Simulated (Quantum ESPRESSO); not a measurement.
# TePb (Fm-3m): modes at Γ and the response to a field

Which modes does TePb (Fm-3m) have at the zone centre?

Program: Quantum ESPRESSO 7.5. Level of theory: DFT LDA, scalar-relativistic, plane waves, GBRV ultrasoft pseudopotentials. Results are calculated unless marked as measured.

**Measured values to reproduce.**

For PbTe, rocksalt (melt-grown single-crystal fragment, about 42 um across, 125 K), “Correlated local dipoles in PbTe” (2017, arxiv:1709.02863) gives, by single-crystal x-ray diffraction: lattice constant a (cubic lattice constant a at 125 K) 6.4397 ± 0.0001 Å.

“Lattice Properties of PbX (X = S, Se, Te): Experimental Studies and ab initio Calculations Including Spin-Orbit Effects” (2008, arxiv:0808.3152) quotes from earlier work for PbTe, rock salt (bulk crystal, 5 K): infrared mode (TO at Gamma) 18 cm⁻¹ [soft, strongly anharmonic mode near a ferroelectric instability].

## Step 1: The starting structure

Symmetry: Fm-3m, No. 225, cubic system. Conventional cell: a = 6.462 Å, b = 6.462 Å, c = 6.462 Å, α = 90.00°, β = 90.00°, γ = 90.00°. Nearest to Te lie 6 Pb at 3.23 Å. Pb has 6 Te at 3.23 Å nearest. Farther neighbours and most contacts between anions are not listed.

Coordinates:

```cif
data_structure
_symmetry_space_group_name_H-M 'P 1'
_symmetry_Int_Tables_number 1
_cell_length_a 4.5693
_cell_length_b 4.5693
_cell_length_c 4.5693
_cell_angle_alpha 60.000
_cell_angle_beta 60.000
_cell_angle_gamma 60.000
_cell_volume 67.46
loop_
_atom_site_label
_atom_site_type_symbol
_atom_site_fract_x
_atom_site_fract_y
_atom_site_fract_z
_atom_site_occupancy
Te1 Te 0.50000 0.50000 0.50000 1
Pb2 Pb 0.00000 0.00000 0.00000 1
```

## Step 2: A probe with smearing

A cheap run with smearing and empty bands tells whether the crystal has a gap, which decides between fixed occupations and smearing later on.

probe.in reads:

```
 &control
    calculation='scf',
    prefix='x',
    outdir='./tmp',
    pseudo_dir='./pseudo',
    tprnfor=.true.,
    tstress=.true.,
    verbosity='high',
 /
 &system
    ibrav=2,
    celldm(1)=12.21141022,
    nat=2,
    ntyp=2,
    ecutwfc=50.0,
    ecutrho=400.0,
    occupations='smearing',
    smearing='gaussian',
    degauss=0.01,
 /
 &electrons
    conv_thr=1.0d-07,
    mixing_beta=0.7,
    electron_maxstep=100,
 /
ATOMIC_SPECIES
 Te    127.6000  Te.upf
 Pb    207.2000  Pb.upf
ATOMIC_POSITIONS crystal
 Te     0.500000000   0.500000000   0.500000000
 Pb     0.000000000   0.000000000   0.000000000
K_POINTS automatic
 6 6 6 0 0 0
```

The run is started by

```console
> OMP_NUM_THREADS=1 mpirun -n 4 pw.x -nk 4 -in probe.in > probe.out
```

The log of the run:

```text
[banners, grids, parts of the stress and lines that vanish by symmetry left out]
Program PWSCF v.7.5
     bravais-lattice index     =            2
     lattice parameter (alat)  =      12.2114  a.u.
[...]
kinetic-energy cutoff     =      50.0000  Ry
     charge density cutoff     =     400.0000  Ry
     scf convergence threshold =      1.0E-07
[...]
Exchange-correlation= SLA  PZ   NOGX NOGC
                           (   1   1   0   0   0   0   0)
[...]
48 Sym. Ops., with inversion, found
[...]
(     0          1          0      )
                  (     0          0          1      )
[...]
(  0.0000000  1.0000000  0.0000000 )
                  (  0.0000000  0.0000000  1.0000000 )
[...]
(     1          0         -1      )
                  (     0          0         -1      )
[...]
(     0          1         -1      )
                  (     0          1          0      )
[...]
( -1.0000000  0.0000000  0.0000000 )
                  (  0.0000000  1.0000000  0.0000000 )
[...]
number of k points=    16  Gaussian smearing, width (Ry)=  0.0100
[...]
c_bands:  1 eigenvalues not converged
[...]
End of self-consistent calculation
[...]
the Fermi energy is     7.4217 ev
!    total energy              =    -190.62323833 Ry
[...]
convergence has been achieved in   7 iterations
[...]
atom    1 type  1   force =    -0.00000000   -0.00000000   -0.00000000
     atom    2 type  2   force =    -0.00000000   -0.00000000   -0.00000000
[...]
Total force =     0.000000     Total SCF correction =     0.000000
[...]
total   stress  (Ry/bohr**3)                   (kbar)     P=      -18.47
[...]
XML data file, charge density, pseudopotentials, collected wavefunctions

   JOB DONE.
```

Elapsed: 5.2 s, on 4 MPI ranks of Arm Neoverse V1, shared host; 20 s of CPU time.

This step gave:

| Item | Value |
| --- | --- |
| volume per atom | 33.73 Å³ |
| pressure | -1.847 GPa |
| gap on the k-mesh | 0.6235 eV |

A gap of 0.62 eV opens on this mesh, so the crystal is taken as an insulator; the start stands at -1.8 GPa.

## Step 3: Relaxing the cell and atoms

The relaxation runs at a cutoff a fifth above that of the response, since stress converges more slowly with the basis than frequencies do. Forces and stress are brought to rest with tight thresholds.

relax.in reads:

```
 &control
    calculation='vc-relax',
    prefix='x',
    outdir='./tmp',
    pseudo_dir='./pseudo',
    tprnfor=.true.,
    tstress=.true.,
    forc_conv_thr=2.0d-05,
    etot_conv_thr=1.0d-07,
    nstep=40,
 /
 &system
    ibrav=2,
    celldm(1)=12.21141022,
    nat=2,
    ntyp=2,
    ecutwfc=60,
    ecutrho=480.0,
    occupations='fixed',
    nbnd=12,
 /
 &electrons
    conv_thr=1.0d-11,
    mixing_beta=0.7,
    electron_maxstep=100,
 /
 &ions
 /
 &cell
    press_conv_thr=0.2,
 /
ATOMIC_SPECIES
 Te    127.6000  Te.upf
 Pb    207.2000  Pb.upf
ATOMIC_POSITIONS crystal
 Te     0.500000000   0.500000000   0.500000000
 Pb     0.000000000   0.000000000   0.000000000
K_POINTS automatic
 6 6 6 0 0 0
```

The run is started by

```console
> OMP_NUM_THREADS=1 mpirun -n 4 pw.x -nk 4 -in relax.in > relax.out
```

The log of the run:

```text
[banners, grids, parts of the stress and lines that vanish by symmetry left out]
[banner, memory and clock lines left out]
Program PWSCF v.7.5

[...]
kinetic-energy cutoff     =      60.0000  Ry
     charge density cutoff     =     480.0000  Ry
     scf convergence threshold =      1.0E-11
[...]
energy convergence thresh.=      1.0E-07
     force convergence thresh. =      2.0E-05
     press convergence thresh. =      2.0E-01
     Exchange-correlation= SLA  PZ   NOGX NOGC
                           (   1   1   0   0   0   0   0)
[...]
48 Sym. Ops., with inversion, found
[...]
number of k points=    16
[...]
c_bands:  5 eigenvalues not converged
     c_bands:  1 eigenvalues not converged
     c_bands:  2 eigenvalues not converged
[...]
End of self-consistent calculation
[...]
highest occupied, lowest unoccupied level (ev):     7.1101    7.7335
!    total energy              =    -190.62331089 Ry
[...]
convergence has been achieved in  14 iterations
[...]
atom    1 type  1   force =     0.00000000    0.00000000    0.00000000
     atom    2 type  2   force =     0.00000000    0.00000000    0.00000000
     Total force =     0.000000     Total SCF correction =     0.000000
[...]
total   stress  (Ry/bohr**3)                   (kbar)     P=      -18.44
[...]
number of bfgs steps    =   0
[...]
CELL_PARAMETERS (alat= 12.21141022)
[...]
ATOMIC_POSITIONS (crystal)
Te               0.5000000000        0.5000000000        0.5000000000
Pb               0.0000000000        0.0000000000        0.0000000000
[...]
New effective cutoffs (rho, wfc):  482.74   60.35
[...]
End of self-consistent calculation
[...]
highest occupied, lowest unoccupied level (ev):     7.2519    7.8551
!    total energy              =    -190.62378476 Ry
[...]
convergence has been achieved in  14 iterations
[...]
atom    1 type  1   force =     0.00000000    0.00000000    0.00000000
     atom    2 type  2   force =     0.00000000    0.00000000    0.00000000
     Total force =     0.000000     Total SCF correction =     0.000000
[...]
total   stress  (Ry/bohr**3)                   (kbar)     P=      -14.52
[...]
number of bfgs steps    =   1
[...]
CELL_PARAMETERS (alat= 12.21141022)
[...]
ATOMIC_POSITIONS (crystal)
Te               0.5000000000        0.5000000000        0.5000000000
Pb               0.0000000000        0.0000000000        0.0000000000
[...]
New effective cutoffs (rho, wfc):  487.32   60.92
[...]
End of self-consistent calculation
[...]
highest occupied, lowest unoccupied level (ev):     7.4688    8.0402
!    total energy              =    -190.62427720 Ry
[...]
convergence has been achieved in  14 iterations
[...]
atom    1 type  1   force =    -0.00000000    0.00000000   -0.00000000
     atom    2 type  2   force =     0.00000000   -0.00000000    0.00000000
     Total force =     0.000000     Total SCF correction =     0.000000
[...]
total   stress  (Ry/bohr**3)                   (kbar)     P=       -8.28
[...]
number of bfgs steps    =   2
[...]
CELL_PARAMETERS (alat= 12.21141022)
[...]
ATOMIC_POSITIONS (crystal)
[...]
New effective cutoffs (rho, wfc):  493.36   61.68
[...]
End of self-consistent calculation
[...]
highest occupied, lowest unoccupied level (ev):     7.7574    8.2854
!    total energy              =    -190.62448484 Ry
[...]
convergence has been achieved in  13 iterations
[...]
atom    1 type  1   force =     0.00000000    0.00000000    0.00000000
     atom    2 type  2   force =     0.00000000    0.00000000    0.00000000
     Total force =     0.000000     Total SCF correction =     0.000000
[...]
total   stress  (Ry/bohr**3)                   (kbar)     P=        0.51
[...]
number of bfgs steps    =   3
[...]
CELL_PARAMETERS (alat= 12.21141022)
[...]
ATOMIC_POSITIONS (crystal)
[...]
New effective cutoffs (rho, wfc):  493.01   61.63
[...]
End of self-consistent calculation
[...]
highest occupied, lowest unoccupied level (ev):     7.7405    8.2711
!    total energy              =    -190.62448562 Ry
[...]
convergence has been achieved in  17 iterations
[...]
atom    1 type  1   force =     0.00000000    0.00000000   -0.00000000
     atom    2 type  2   force =     0.00000000    0.00000000    0.00000000
     Total force =     0.000000     Total SCF correction =     0.000000
[...]
total   stress  (Ry/bohr**3)                   (kbar)     P=       -0.02
[...]
number of bfgs steps    =   4
[...]
small trust_radius: resetting bfgs history
[...]
CELL_PARAMETERS (alat= 12.21141022)
[...]
ATOMIC_POSITIONS (crystal)
[...]
New effective cutoffs (rho, wfc):  493.02   61.63
[...]
End of self-consistent calculation
[...]
highest occupied, lowest unoccupied level (ev):     7.7406    8.2712
!    total energy              =    -190.62448562 Ry
[...]
convergence has been achieved in   3 iterations
[...]
atom    1 type  1   force =     0.00000000   -0.00000000    0.00000000
     atom    2 type  2   force =    -0.00000000    0.00000000   -0.00000000
     Total force =     0.000000     Total SCF correction =     0.000000
[...]
total   stress  (Ry/bohr**3)                   (kbar)     P=       -0.01
[...]
bfgs converged in   6 scf cycles and   5 bfgs steps
[...]
End of BFGS Geometry Optimization
     Final enthalpy           =    -190.6244856240 Ry
     File ./tmp/x.bfgs deleted, as requested
[...]
CELL_PARAMETERS (alat= 12.21141022)
[...]
ATOMIC_POSITIONS (crystal)
Te               0.5000000000        0.5000000000        0.5000000000
Pb              -0.0000000000        0.0000000000       -0.0000000000
[...]
Final scf calculation at the relaxed structure.
[...]
kinetic-energy cutoff     =      60.0000  Ry
     charge density cutoff     =     480.0000  Ry
     scf convergence threshold =      1.0E-13
[...]
press convergence thresh. =      2.0E-01
     Exchange-correlation= SLA  PZ   NOGX NOGC
                           (   1   1   0   0   0   0   0)
[...]
48 Sym. Ops., with inversion, found
[...]
number of k points=    16
[...]
c_bands:  1 eigenvalues not converged
[...]
End of self-consistent calculation
[...]
highest occupied, lowest unoccupied level (ev):     7.7406    8.2712
!    total energy              =    -190.62446133 Ry
[...]
convergence has been achieved in  16 iterations
[...]
atom    1 type  1   force =    -0.00000000   -0.00000000    0.00000000
     atom    2 type  2   force =     0.00000000    0.00000000    0.00000000
     Total force =     0.000000     Total SCF correction =     0.000000
[...]
total   stress  (Ry/bohr**3)                   (kbar)     P=        0.07
[...]
XML data file, charge density, pseudopotentials, collected wavefunctions
```

The job ended after 66 s (4 MPI ranks; 4.4 min of CPU time).

Relaxation path:

```
step  energy less that of the first step (eV)  largest force (eV/Å)  pressure (GPa)  volume (Å³)
   1                                   0.0000                0.0000           -1.84        67.46
   2                                  -0.0064                0.0000           -1.45        66.83
   3                                  -0.0131                0.0000           -0.83        65.89
   4                                  -0.0160                0.0000            0.05        64.68
   5                                  -0.0160                0.0000            0.00        64.75
   6                                  -0.0160                0.0000            0.00        64.75
   7                                  -0.0157                0.0000            0.01        64.75
```

```
conventional cell, symmetrised  before  after  change
                         a (Å)   6.462  6.374  -1.4 %
                         b (Å)   6.462  6.374  -1.4 %
                         c (Å)   6.462  6.374  -1.4 %
              volume (Å³/atom)   33.73  32.37  -4.0 %
```

The relaxed structure:

```
CELL_PARAMETERS angstrom
-3.18713 0.00000 3.18713
0.00000 3.18713 3.18713
-3.18713 3.18713 0.00000
ATOMIC_POSITIONS crystal
Te 0.50000 0.50000 0.50000
Pb 0.00000 0.00000 0.00000
```

The last row of the table of steps is pw.x's closing run on a basis chosen anew for the final cell, so its energy can jump.

Read from the output:

* volume per atom: 32.37 Å³
* pressure: 0.007000 GPa
* gap on the k-mesh: 0.5306 eV

The volume changes by -4.0 % from the cell with which this run began.

## Step 4: Ground state

Perturbation theory inherits every error of the wavefunctions, so the threshold is set near the limit of the arithmetic. With a gap, occupations are fixed, which also allows the response to an electric field.

scf.in reads:

```
 &control
    calculation='scf',
    prefix='x',
    outdir='./tmp',
    pseudo_dir='./pseudo',
    tprnfor=.true.,
    tstress=.true.,
 /
 &system
    ibrav=2,
    celldm(1)=12.04560425,
    nat=2,
    ntyp=2,
    ecutwfc=50.0,
    ecutrho=400.0,
    occupations='fixed',
    nbnd=12,
 /
 &electrons
    conv_thr=1.0d-12,
    mixing_beta=0.7,
    electron_maxstep=100,
 /
ATOMIC_SPECIES
 Te    127.6000  Te.upf
 Pb    207.2000  Pb.upf
ATOMIC_POSITIONS crystal
 Te     0.500000000   0.500000000   0.500000000
 Pb     0.000000000   0.000000000   0.000000000
K_POINTS automatic
 8 8 8 0 0 0
```

The run is started by

```console
> OMP_NUM_THREADS=1 mpirun -n 4 pw.x -nk 4 -in scf.in > scf.out
```

The log of the run:

```text
[banners, grids, parts of the stress and lines that vanish by symmetry left out]
[banner, memory and clock lines left out]
Program PWSCF v.7.5

[...]
kinetic-energy cutoff     =      50.0000  Ry
     charge density cutoff     =     400.0000  Ry
     scf convergence threshold =      1.0E-12
[...]
Exchange-correlation= SLA  PZ   NOGX NOGC
                           (   1   1   0   0   0   0   0)
[...]
48 Sym. Ops., with inversion, found
[...]
number of k points=    29
[...]
c_bands:  2 eigenvalues not converged
     c_bands:  2 eigenvalues not converged
[...]
End of self-consistent calculation
[...]
highest occupied, lowest unoccupied level (ev):     7.7408    8.2716
!    total energy              =    -190.62432244 Ry
[...]
convergence has been achieved in  15 iterations
[...]
atom    1 type  1   force =     0.00000000    0.00000000    0.00000000
     atom    2 type  2   force =     0.00000000   -0.00000000    0.00000000
     Total force =     0.000000     Total SCF correction =     0.000000
[...]
total   stress  (Ry/bohr**3)                   (kbar)     P=       -0.21
[...]
XML data file, charge density, pseudopotentials, collected wavefunctions
```

Run time: 15 s. Hardware: 4 MPI ranks; 59 s of CPU time.

Read from the output:

```yaml
pressure: -0.021 GPa
gap_on_the_k_mesh: 0.5308 eV
```

The cell stands at -0.021 GPa, close enough for phonons.

(Part 1 of 2 ends here.)

[Host names and launcher messages were left out of these logs when they were recorded.]

[Logs are printed without paths, hosts, clocks, repeated set-up lines and the standing remarks that a program may print on its own settings, such as how far it seeks lower states.]

[Hosts, paths, dates, database ids (printed as entryN), source tags and the programs' standing remarks are cut or masked in the printed files.]
